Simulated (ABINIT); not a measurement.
## RbCl: electron–phonon self-energy of the band edges in ABINIT

Aim: the zero-point and thermal shift of the gap of RbCl in non-adiabatic Allen–Heine–Cardona theory.

Main program and level: ABINIT 10.8.3; DFT LDA, scalar-relativistic, plane waves, PseudoDojo norm-conserving pseudopotentials.

## 1. Set-up

The structure is cubic, space group Pm-3m (No. 221). The conventional cell has a = 3.936 Å, b = 3.936 Å, c = 3.936 Å, α = 90.00°, β = 90.00°, γ = 90.00°. Nearest to Rb lie 8 Cl at 3.41 Å. Cl has 8 Rb at 3.41 Å nearest. Farther neighbours and most contacts between anions are not listed.

## 2. Relaxing the structure

Gaps and masses hang on the geometry, which is therefore relaxed at this level first.

relax.abi

```
# relaxation
ionmov 2
optcell 2
ecutsm 0.5
dilatmx 1.08
ntime 40
tolmxf 2.0d-06
tolvrs 1.0d-14
prtwf 0
prtden 0
chksymtnons 0

# basis, mesh and filling
ecut 28.0
ngkpt 4 4 4
nshiftk 1
shiftk 0.0 0.0 0.0
istwfk *1
occopt 1
nband 8
nstep 100
diemac 9.0
prtebands 0
prtgsr 0

# cell and atoms
acell 7.437906298 7.437906298 7.437906298
rprim 
    1.0 0.0 0.0
    0.0 1.0 0.0
    0.0 0.0 1.0
ntypat 2
znucl 37 17
natom 2
typat 1 2
xred 
    0.0 0.0 0.0
    0.5 0.5 0.5
pp_dirpath "./pseudo"
pseudos "Rb.upf, Cl.upf"
```

Run with:

```console
OMP_NUM_THREADS=1 mpirun -n 8 abinit relax.abi > relax.log
```

Numbers of over 12 decimals in the logs are rounded to 6 here.

Output:

```text
- input  file    -> relax.abi
- output file    -> relax.abo
- root for input  files -> relaxi
- root for output files -> relaxo

 Symmetries : space group Pm -3 m (#221); Bravais cP (primitive cubic)
================================================================================
 Values of the parameters that define the memory need of the present run
     intxc =       0    ionmov =       2      iscf =       7    lmnmax =       6
[...]
0.12500    0.18750    0.09375    0.01563
           xangst      0.0000000000E+00  0.0000000000E+00  0.0000000000E+00
[...]
xcart      0.0000000000E+00  0.0000000000E+00  0.0000000000E+00
                       3.5774791271E+00  3.5774791271E+00  3.5774791271E+00
             xred      0.0000000000E+00  0.0000000000E+00  0.0000000000E+00
                       5.0000000000E-01  5.0000000000E-01  5.0000000000E-01
            znucl       37.00000   17.00000

================================================================================
[key lines of the parts left out:]
pressure_GPa:  -2.7575E-05
Total energy (etotal) [Ha]= -4.36523796138144E+01
```

Elapsed: 12 s, on 8 MPI ranks of Arm Neoverse V2, shared host; peak memory 0.08 GiB.

Relaxation path:

```tsv
step	energy less that of the first step (eV)	largest force (eV/Å)	volume (Å³)
1	0.0000	0.0000	60.98
2	-0.0061	0.0000	60.54
3	-0.0508	0.0000	52.76
4	-0.0545	0.0000	54.59
5	-0.0546	0.0000	54.30
6	-0.0546	0.0000	54.28
```

```tsv
conventional cell, symmetrised	before	after	change
a (Å)	3.936	3.786	-3.8 %
b (Å)	3.936	3.786	-3.8 %
c (Å)	3.936	3.786	-3.8 %
volume (Å³/atom)	30.49	27.14	-11.0 %
```

The relaxed structure:

```cif
data_structure
_symmetry_space_group_name_H-M 'P 1'
_symmetry_Int_Tables_number 1
_cell_length_a 3.7862
_cell_length_b 3.7862
_cell_length_c 3.7862
_cell_angle_alpha 90.000
_cell_angle_beta 90.000
_cell_angle_gamma 90.000
_cell_volume 54.28
loop_
_atom_site_label
_atom_site_type_symbol
_atom_site_fract_x
_atom_site_fract_y
_atom_site_fract_z
_atom_site_occupancy
Rb1 Rb 0.00000 0.00000 0.00000 1
Cl2 Cl 0.50000 0.50000 0.50000 1
```

Numbers from this step:

```
free energy     : -1187.8418 eV
volume per atom : 27.14 Å³
pressure        : -2.76e-5 GPa
```

The cell shrank by 11.0 % in volume.

## 3. Ground state

The ground state, with its potential written out for the Sternheimer part of the self-energy.

gs.abi

```
# ground state
tolvrs 1.0d-16
prtden 1
prtwf 1

# basis, mesh and filling
ecut 28.0
ngkpt 4 4 4
nshiftk 1
shiftk 0.0 0.0 0.0
istwfk *1
occopt 1
nband 8
nstep 100
diemac 9.0
prtebands 0
prtgsr 0

# cell and atoms
acell 7.154958254 7.154958254 7.154958254
rprim 
    1.0 0.0 0.0
    0.0 1.0 0.0
    0.0 0.0 1.0
ntypat 2
znucl 37 17
natom 2
typat 1 2
xred 
    0.0 0.0 0.0
    0.5 0.5 0.5
pp_dirpath "./pseudo"
pseudos "Rb.upf, Cl.upf"

prtpot 1
```

Run with:

```console
OMP_NUM_THREADS=1 mpirun -n 8 abinit gs.abi > gs.log
```

Output:

```text
- input  file    -> gs.abi
- output file    -> gs.abo
- root for input  files -> gsi
- root for output files -> gso

 Symmetries : space group Pm -3 m (#221); Bravais cP (primitive cubic)
================================================================================
 Values of the parameters that define the memory need of the present run
     intxc =       0    ionmov =       0      iscf =       7    lmnmax =       6
     lnmax =       6     mgfft =      36  mpssoang =       3    mqgrid =    3001
[...]
0.12500    0.18750    0.09375    0.01563
           xangst      0.0000000000E+00  0.0000000000E+00  0.0000000000E+00
[...]
xcart      0.0000000000E+00  0.0000000000E+00  0.0000000000E+00
                       3.5774791270E+00  3.5774791270E+00  3.5774791270E+00
             xred      0.0000000000E+00  0.0000000000E+00  0.0000000000E+00
                       5.0000000000E-01  5.0000000000E-01  5.0000000000E-01
            znucl       37.00000   17.00000

================================================================================
[key lines of the parts left out:]
pressure_GPa:  -2.9134E-02
```

Wall time 3.1 s (8 MPI ranks); peak memory 0.07 GiB.

Numbers from this step:

| Property | Result |
| --- | --- |
| free energy | -1187.8419 eV |
| pressure | -0.02913 GPa |

The run ends at a pressure of -0.03 GPa.

## 4. Phonons and first-order potentials

Phonons and first-order potentials on the 4×4×4 mesh, with the field response for the long-range dipole terms.

dfpt.abi

```
ndtset 11

# common to the responses
getwfk_filepath "gso_WFK"
nqpt 1
kptopt 3
rfphon 1
rfatpol 1 2
rfdir 1 1 1
tolvrs 1.0d-08
prtpot 1
prtwf 0
prepgkk 0

# d/dk
qpt1 0.0 0.0 0.0
kptopt1 2
rfphon1 0
rfelfd1 2
iscf1 -3
tolvrs1 0.0
tolwfr1 1.0d-18
prtwf1 1
prtpot1 0

# zone centre: displacements and field
qpt2 0.0 0.0 0.0
kptopt2 2
rfelfd2 3
getddk2 1

# the other wavevectors
qpt3 0.25 0.0 0.0
qpt4 0.5 0.0 0.0
qpt5 0.25 0.25 0.0
qpt6 0.5 0.25 0.0
qpt7 0.5 0.5 0.0
qpt8 0.25 0.25 0.25
qpt9 0.5 0.25 0.25
qpt10 0.5 0.5 0.25
qpt11 0.5 0.5 0.5
getwfq_filepath3 "gso_WFK"
getwfq_filepath4 "gso_WFK"
getwfq_filepath5 "gso_WFK"
getwfq_filepath6 "gso_WFK"
getwfq_filepath7 "gso_WFK"
getwfq_filepath8 "gso_WFK"
getwfq_filepath9 "gso_WFK"
getwfq_filepath10 "gso_WFK"
getwfq_filepath11 "gso_WFK"

# basis, mesh and filling
ecut 28.0
ngkpt 4 4 4
nshiftk 1
shiftk 0.0 0.0 0.0
istwfk *1
occopt 1
nband 8
nstep 100
diemac 9.0
prtebands 0
prtgsr 0

# cell and atoms
acell 7.154958254 7.154958254 7.154958254
rprim 
    1.0 0.0 0.0
    0.0 1.0 0.0
    0.0 0.0 1.0
ntypat 2
znucl 37 17
natom 2
typat 1 2
xred 
    0.0 0.0 0.0
    0.5 0.5 0.5
pp_dirpath "./pseudo"
pseudos "Rb.upf, Cl.upf"
```

Run with:

```console
OMP_NUM_THREADS=1 mpirun -n 8 abinit dfpt.abi > dfpt.log
```

Output:

```text
- input  file    -> dfpt.abi
- output file    -> dfpt.abo
- root for input  files -> dfpti
- root for output files -> dfpto

 DATASET    1 : space group Pm -3 m (#221); Bravais cP (primitive cubic)
================================================================================
 Values of the parameters that define the memory need for DATASET  1 (RF).
     intxc =       0      iscf =      -3    lmnmax =       6     lnmax =       6
     mgfft =      36  mpssoang =       3    mqgrid =    3001     natom =       2
[...]
[...]
                       outvars : Printing only first  50 k-points.
           xangst      0.0000000000E+00  0.0000000000E+00  0.0000000000E+00
[...]
xcart      0.0000000000E+00  0.0000000000E+00  0.0000000000E+00
                       3.5774791270E+00  3.5774791270E+00  3.5774791270E+00
             xred      0.0000000000E+00  0.0000000000E+00  0.0000000000E+00
                       5.0000000000E-01  5.0000000000E-01  5.0000000000E-01
            znucl       37.00000   17.00000

================================================================================
```

The job ended after 2 min (8 MPI ranks; peak memory 0.08 GiB; 16 min of CPU time).

ε∞:

```
2.94 0.00 0.00
0.00 2.94 0.00
0.00 0.00 2.94
```

The ε∞ is isotropic, 2.94.

## 5. Bands for the sum, n bands 22

The sum over wavevectors needs wavefunctions at k + q, with a few empty bands.

nscf4_18.abi

```
# bands on the mesh of the sum
iscf -2
getden_filepath "gso_DEN"
tolwfr 1.0d-16
nbdbuf 4
prtwf 1

# basis, mesh and filling
ecut 28.0
ngkpt 4 4 4
nshiftk 1
shiftk 0.0 0.0 0.0
istwfk *1
occopt 1
nband 22
nstep 100
diemac 9.0
prtebands 0
prtgsr 0

# cell and atoms
acell 7.154958254 7.154958254 7.154958254
rprim 
    1.0 0.0 0.0
    0.0 1.0 0.0
    0.0 0.0 1.0
ntypat 2
znucl 37 17
natom 2
typat 1 2
xred 
    0.0 0.0 0.0
    0.5 0.5 0.5
pp_dirpath "./pseudo"
pseudos "Rb.upf, Cl.upf"
```

Run with:

```console
OMP_NUM_THREADS=1 mpirun -n 8 abinit nscf4_18.abi > nscf4_18.log
```

Output:

```text
- input  file    -> nscf4_18.abi
- output file    -> nscf4_18.abo
- root for input  files -> nscf4_18i
- root for output files -> nscf4_18o

 Symmetries : space group Pm -3 m (#221); Bravais cP (primitive cubic)
================================================================================
 Values of the parameters that define the memory need of the present run
     intxc =       0    ionmov =       0      iscf =      -2    lmnmax =       6
     lnmax =       6     mgfft =      36  mpssoang =       3    mqgrid =    3001
[...]
typat      1  2
              wtk        0.01563    0.09375    0.04688    0.18750    0.18750    0.04688
                         0.12500    0.18750    0.09375    0.01563
           xangst      0.0000000000E+00  0.0000000000E+00  0.0000000000E+00
[...]
xcart      0.0000000000E+00  0.0000000000E+00  0.0000000000E+00
                       3.5774791270E+00  3.5774791270E+00  3.5774791270E+00
             xred      0.0000000000E+00  0.0000000000E+00  0.0000000000E+00
                       5.0000000000E-01  5.0000000000E-01  5.0000000000E-01
            znucl       37.00000   17.00000

================================================================================
```

Run time: 5.1 s. Hardware: 8 MPI ranks; peak memory 0.07 GiB.

This step gave:

- gap on the mesh of this run: 5.093 eV

## 6. Self-energy, k-mesh 4×4×4, fine mesh 4×4×4

The Fan–Migdal and Debye–Waller terms at the band edges. High empty bands enter by the Sternheimer equation, and the divergence of polar coupling at the zone centre is integrated analytically.

eph_q4.abi

```
# electron-phonon self-energy
optdriver 7
eph_task 4
getddb_filepath "merged_DDB"
getdvdb_filepath "merged_DVDB"
getwfk_filepath "nscf4_18o_WFK"
getpot_filepath "gso_POT"
ddb_ngqpt 4 4 4
eph_ngqpt_fine 4 4 4
eph_stern 1
eph_intmeth 1
zcut 0.01 eV
tmesh 0.0 100.0 9
gw_qprange 0
symsigma 1
eph_frohl_ntheta 12
nfreqsp 241
freqspmax 2.4 eV
prtphdos 0
mixprec 1
boxcutmin 1.1
tolwfr 1.0d-14

# basis, mesh and filling
ecut 28.0
ngkpt 4 4 4
nshiftk 1
shiftk 0.0 0.0 0.0
istwfk *1
occopt 1
nband 18
nstep 100
diemac 9.0
prtebands 0
prtgsr 0

# cell and atoms
acell 7.154958254 7.154958254 7.154958254
rprim 
    1.0 0.0 0.0
    0.0 1.0 0.0
    0.0 0.0 1.0
ntypat 2
znucl 37 17
natom 2
typat 1 2
xred 
    0.0 0.0 0.0
    0.5 0.5 0.5
pp_dirpath "./pseudo"
pseudos "Rb.upf, Cl.upf"
```

mrgddb.in

```
merged_DDB
merged
10
dfpto_DS2_DDB
dfpto_DS3_DDB
dfpto_DS4_DDB
dfpto_DS5_DDB
dfpto_DS6_DDB
dfpto_DS7_DDB
dfpto_DS8_DDB
dfpto_DS9_DDB
dfpto_DS10_DDB
dfpto_DS11_DDB
```

mrgdv.in

```
merged_DVDB
merged
36
dfpto_DS2_POT1
dfpto_DS2_POT4
dfpto_DS3_POT1
dfpto_DS3_POT2
dfpto_DS3_POT4
dfpto_DS3_POT5
dfpto_DS4_POT1
dfpto_DS4_POT2
dfpto_DS4_POT4
dfpto_DS4_POT5
dfpto_DS5_POT1
dfpto_DS5_POT3
dfpto_DS5_POT4
dfpto_DS5_POT6
dfpto_DS6_POT1
dfpto_DS6_POT2
dfpto_DS6_POT3
dfpto_DS6_POT4
dfpto_DS6_POT5
dfpto_DS6_POT6
dfpto_DS7_POT1
dfpto_DS7_POT3
dfpto_DS7_POT4
dfpto_DS7_POT6
dfpto_DS8_POT1
dfpto_DS8_POT4
dfpto_DS9_POT1
dfpto_DS9_POT2
dfpto_DS9_POT4
dfpto_DS9_POT5
dfpto_DS10_POT1
dfpto_DS10_POT3
dfpto_DS10_POT4
dfpto_DS10_POT6
dfpto_DS11_POT1
dfpto_DS11_POT4
```

Run with:

```console
OMP_NUM_THREADS=1 mpirun -n 8 abinit eph_q4.abi > eph_q4.log
```

Output:

```text
- input  file    -> eph_q4.abi
- output file    -> eph_q4.abo
- root for input  files -> eph_q4i
- root for output files -> eph_q4o

 Symmetries : space group Pm -3 m (#221); Bravais cP (primitive cubic)
================================================================================
 Values of the parameters that define the memory need of the present run
     intxc =       0    ionmov =       0      iscf =       7    lmnmax =       6
     lnmax =       6     mgfft =      20  mpssoang =       3    mqgrid =    3001
[...]
tolwfr      1.00000000E-14
            tmesh      0.00000000E+00  1.00000000E+02  9.00000000E+00
            typat      1  2
           xangst      0.0000000000E+00  0.0000000000E+00  0.0000000000E+00
[...]
xcart      0.0000000000E+00  0.0000000000E+00  0.0000000000E+00
                       3.5774791270E+00  3.5774791270E+00  3.5774791270E+00
             xred      0.0000000000E+00  0.0000000000E+00  0.0000000000E+00
                       5.0000000000E-01  5.0000000000E-01  5.0000000000E-01
             zcut      3.67493222E-04 Hartree
            znucl       37.00000   17.00000

================================================================================
```

Elapsed: 3.8 s, on 8 MPI ranks; peak memory 0.08 GiB.

Bands 1 to 8 are filled; E_QP and Z are left blank where the level sits near a pole and the linearised equation fails. Self energy, by row:

```tsv
T (K)	k1	k2	k3	band	E_KS (eV)	E_QP (eV)	E_QP - E_KS (eV)	Re Sigma(E_KS) (eV)	Im Sigma(E_KS) (eV)	Z	Fan-Migdal (eV)	Debye-Waller (eV)
0	0.5	0.5	0	8	0.214	0.439	0.225	0.273	-0.002	0.824	-0.494	0.766
0	0.5	0.5	0	9	6.155	5.928	-0.226	-0.231	0	0.978	-0.376	0.144
300	0.5	0.5	0	8	0.214	0.417	0.202	0.375	-0.009	0.54	-2.702	3.077
300	0.5	0.5	0	9	6.155	5.951	-0.204	-0.224	-0.001	0.911	-1.054	0.83
600	0.5	0.5	0	8	0.214	-	-	0.515	-0.017	-	-5.529	6.045
600	0.5	0.5	0	9	6.155	5.973	-0.182	-0.217	-0.002	0.839	-1.862	1.645
0	0	0	0	6	0.141	0.344	0.203	0.279	-0.004	0.727	-0.486	0.765
0	0	0	0	7	0.141	0.344	0.203	0.279	-0.004	0.727	-0.486	0.765
0	0	0	0	8	0.141	0.344	0.203	0.279	-0.004	0.727	-0.486	0.765
0	0	0	0	9	5.307	5.057	-0.251	-0.254	0	0.988	-0.614	0.36
300	0	0	0	6	0.141	-	-	0.408	-0.018	-	-2.738	3.146
300	0	0	0	7	0.141	-	-	0.408	-0.018	-	-2.738	3.146
300	0	0	0	8	0.141	-	-	0.408	-0.018	-	-2.738	3.146
300	0	0	0	9	5.307	5.009	-0.298	-0.314	-0.001	0.95	-2.158	1.844
600	0	0	0	6	0.141	-	-	0.584	-0.037	-	-5.601	6.184
600	0	0	0	7	0.141	-	-	0.584	-0.037	-	-5.601	6.184
600	0	0	0	8	0.141	-	-	0.584	-0.037	-	-5.601	6.184
600	0	0	0	9	5.307	4.951	-0.356	-0.393	-0.001	0.906	-4.039	3.646
```

Non-adiabatic Allen-Heine-Cardona theory, fixed cell. The shift of the fundamental gap, on the mass shell by temperature:

```tsv
temperature (K)	shift of the fundamental gap, on the mass shell (meV)
0	-527
100	-553
200	-618
300	-689
400	-761
500	-834
600	-908
700	-983
800	-1057
```

## 7. Self-energy, k-mesh 8×8×8, fine mesh 8×8×8

A denser mesh for the sum, with the potentials interpolated from the coarse one.

eph_q8.abi, as its differences from eph_q4.abi of step 6:

```diff
@@ -5,6 +5,6 @@
 getdvdb_filepath "merged_DVDB"
-getwfk_filepath "nscf4_18o_WFK"
+getwfk_filepath "nscf8_18o_WFK"
 getpot_filepath "gso_POT"
 ddb_ngqpt 4 4 4
-eph_ngqpt_fine 4 4 4
+eph_ngqpt_fine 8 8 8
 eph_stern 1
@@ -25,3 +25,3 @@
 ecut 28.0
-ngkpt 4 4 4
+ngkpt 8 8 8
 nshiftk 1
```

Run with:

```console
OMP_NUM_THREADS=1 mpirun -n 8 abinit eph_q8.abi > eph_q8.log
```

Output:

```text
- input  file    -> eph_q8.abi
- output file    -> eph_q8.abo
- root for input  files -> eph_q8i
- root for output files -> eph_q8o

 Symmetries : space group Pm -3 m (#221); Bravais cP (primitive cubic)
================================================================================
 Values of the parameters that define the memory need of the present run
     intxc =       0    ionmov =       0      iscf =       7    lmnmax =       6
     lnmax =       6     mgfft =      20  mpssoang =       3    mqgrid =    3001
[...]
tolwfr      1.00000000E-14
            tmesh      0.00000000E+00  1.00000000E+02  9.00000000E+00
            typat      1  2
           xangst      0.0000000000E+00  0.0000000000E+00  0.0000000000E+00
[...]
xcart      0.0000000000E+00  0.0000000000E+00  0.0000000000E+00
                       3.5774791270E+00  3.5774791270E+00  3.5774791270E+00
             xred      0.0000000000E+00  0.0000000000E+00  0.0000000000E+00
                       5.0000000000E-01  5.0000000000E-01  5.0000000000E-01
             zcut      3.67493222E-04 Hartree
            znucl       37.00000   17.00000

================================================================================
```

It took 6.5 s on 8 MPI ranks; peak memory 0.1 GiB.

Bands 1 to 8 are filled; E_QP and Z are left blank where the level sits near a pole and the linearised equation fails. Self energy, by row:

```tsv
T (K)	k1	k2	k3	band	E_KS (eV)	E_QP (eV)	E_QP - E_KS (eV)	Re Sigma(E_KS) (eV)	Im Sigma(E_KS) (eV)	Z	Fan-Migdal (eV)	Debye-Waller (eV)
0	0.5	0.5	0	8	0.214	0.333	0.119	0.183	-0.006	0.649	-0.597	0.78
0	0.5	0.5	0	9	6.155	6.052	-0.103	-0.121	-0.002	0.851	-0.269	0.148
300	0.5	0.5	0	8	0.214	-	-	0.352	-0.036	-	-2.995	3.347
300	0.5	0.5	0	9	6.155	6.073	-0.081	-0.121	-0.006	0.671	-1.022	0.9
600	0.5	0.5	0	8	0.214	-	-	0.594	-0.08	-	-5.992	6.585
600	0.5	0.5	0	9	6.155	6.088	-0.066	-0.127	-0.011	0.522	-1.913	1.786
0	0	0	0	6	0.141	0.246	0.104	0.193	-0.01	0.542	-0.587	0.78
0	0	0	0	7	0.141	0.246	0.104	0.193	-0.01	0.542	-0.587	0.78
0	0	0	0	8	0.141	0.246	0.104	0.193	-0.01	0.542	-0.587	0.78
0	0	0	0	9	5.307	5.166	-0.142	-0.145	0	0.976	-0.513	0.368
300	0	0	0	6	0.141	-	-	0.382	-0.11	-	-3.04	3.422
300	0	0	0	7	0.141	-	-	0.382	-0.11	-	-3.04	3.422
300	0	0	0	8	0.141	-	-	0.382	-0.11	-	-3.04	3.422
300	0	0	0	9	5.307	5.108	-0.199	-0.217	-0.001	0.918	-2.219	2.002
600	0	0	0	6	0.141	-	-	0.653	-0.258	-	-6.083	6.736
600	0	0	0	7	0.141	-	-	0.653	-0.258	-	-6.083	6.736
600	0	0	0	8	0.141	-	-	0.653	-0.258	-	-6.083	6.736
600	0	0	0	9	5.307	5.041	-0.267	-0.313	-0.002	0.85	-4.276	3.962
```

Non-adiabatic Allen-Heine-Cardona theory, fixed cell. The shift of the fundamental gap, on the mass shell by temperature:

```tsv
temperature (K)	shift of the fundamental gap, on the mass shell (meV)
0	-328
100	-364
200	-461
300	-569
400	-681
500	-793
600	-907
700	-1021
800	-1136
```

On the mass shell the zero-point shift moves by +199 meV from the mesh before.

## 8. The electron–phonon self-energy, k-mesh 16×16×16, fine mesh 16×16×16

A denser mesh for the sum, with the potentials interpolated from the coarse one.

eph_q16.abi, as its differences from eph_q8.abi of step 7:

```diff
@@ -5,6 +5,6 @@
 getdvdb_filepath "merged_DVDB"
-getwfk_filepath "nscf8_18o_WFK"
+getwfk_filepath "nscf16_18o_WFK"
 getpot_filepath "gso_POT"
 ddb_ngqpt 4 4 4
-eph_ngqpt_fine 8 8 8
+eph_ngqpt_fine 16 16 16
 eph_stern 1
@@ -25,3 +25,3 @@
 ecut 28.0
-ngkpt 8 8 8
+ngkpt 16 16 16
 nshiftk 1
```

Run with:

```console
OMP_NUM_THREADS=1 mpirun -n 8 abinit eph_q16.abi > eph_q16.log
```

Output:

```text
- input  file    -> eph_q16.abi
- output file    -> eph_q16.abo
- root for input  files -> eph_q16i
- root for output files -> eph_q16o

 Symmetries : space group Pm -3 m (#221); Bravais cP (primitive cubic)
================================================================================
 Values of the parameters that define the memory need of the present run
     intxc =       0    ionmov =       0      iscf =       7    lmnmax =       6
     lnmax =       6     mgfft =      20  mpssoang =       3    mqgrid =    3001
[...]
tolwfr      1.00000000E-14
            tmesh      0.00000000E+00  1.00000000E+02  9.00000000E+00
            typat      1  2
           xangst      0.0000000000E+00  0.0000000000E+00  0.0000000000E+00
[...]
xcart      0.0000000000E+00  0.0000000000E+00  0.0000000000E+00
                       3.5774791270E+00  3.5774791270E+00  3.5774791270E+00
             xred      0.0000000000E+00  0.0000000000E+00  0.0000000000E+00
                       5.0000000000E-01  5.0000000000E-01  5.0000000000E-01
             zcut      3.67493222E-04 Hartree
            znucl       37.00000   17.00000

================================================================================
```

Wall time 20 s (8 MPI ranks); peak memory 0.15 GiB; 2.6 min of CPU time.

Bands 1 to 8 are filled; E_QP and Z are left blank where the level sits near a pole and the linearised equation fails. Self energy, by row:

```tsv
T (K)	k1	k2	k3	band	E_KS (eV)	E_QP (eV)	E_QP - E_KS (eV)	Re Sigma(E_KS) (eV)	Im Sigma(E_KS) (eV)	Z	Fan-Migdal (eV)	Debye-Waller (eV)
0	0.5	0.5	0	8	0.214	-	-	0.152	-0.012	-	-0.633	0.784
0	0.5	0.5	0	9	6.155	6.087	-0.068	-0.082	-0.002	0.83	-0.231	0.149
300	0.5	0.5	0	8	0.214	0.372	0.158	0.303	-0.079	0.521	-3.186	3.489
300	0.5	0.5	0	9	6.155	6.088	-0.066	-0.119	-0.009	0.558	-1.055	0.936
600	0.5	0.5	0	8	0.214	0.546	0.332	0.517	-0.181	0.642	-6.351	6.868
600	0.5	0.5	0	9	6.155	-	-	-0.18	-0.018	-	-2.038	1.858
0	0	0	0	6	0.141	-	-	0.162	-0.016	-	-0.622	0.784
0	0	0	0	7	0.141	-	-	0.162	-0.016	-	-0.622	0.784
0	0	0	0	8	0.141	-	-	0.162	-0.016	-	-0.622	0.784
0	0	0	0	9	5.307	5.218	-0.09	-0.098	-0.001	0.919	-0.468	0.371
300	0	0	0	6	0.141	-	-	0.336	-0.097	-	-3.229	3.566
300	0	0	0	7	0.141	-	-	0.336	-0.097	-	-3.229	3.566
300	0	0	0	8	0.141	-	-	0.336	-0.097	-	-3.229	3.566
300	0	0	0	9	5.307	5.163	-0.145	-0.187	-0.003	0.773	-2.271	2.083
600	0	0	0	6	0.141	-	-	0.583	-0.216	-	-6.441	7.024
600	0	0	0	7	0.141	-	-	0.583	-0.216	-	-6.441	7.024
600	0	0	0	8	0.141	-	-	0.583	-0.216	-	-6.441	7.024
600	0	0	0	9	5.307	5.112	-0.195	-0.311	-0.006	0.627	-4.436	4.125
```

Non-adiabatic Allen-Heine-Cardona theory, fixed cell. Table of shift of the fundamental gap, on the mass shell by temperature:

```tsv
temperature (K)	shift of the fundamental gap, on the mass shell (meV)
0	-250
100	-286
200	-382
300	-490
400	-601
500	-715
600	-828
700	-942
800	-1057
```

On the mass shell the zero-point shift moves by +78 meV from the mesh before.

(Continued in part 2 of 2.)

[Launcher and loader lines and one remark on files are left out of these logs.]

[Logs are printed without paths, hosts, clocks, repeated set-up lines and the standing remarks that a program may print on its own settings, such as how far it seeks lower states.]

[Hosts, paths, dates, database ids (printed as entryN), source tags and the programs' standing remarks are cut or masked in the printed files.]
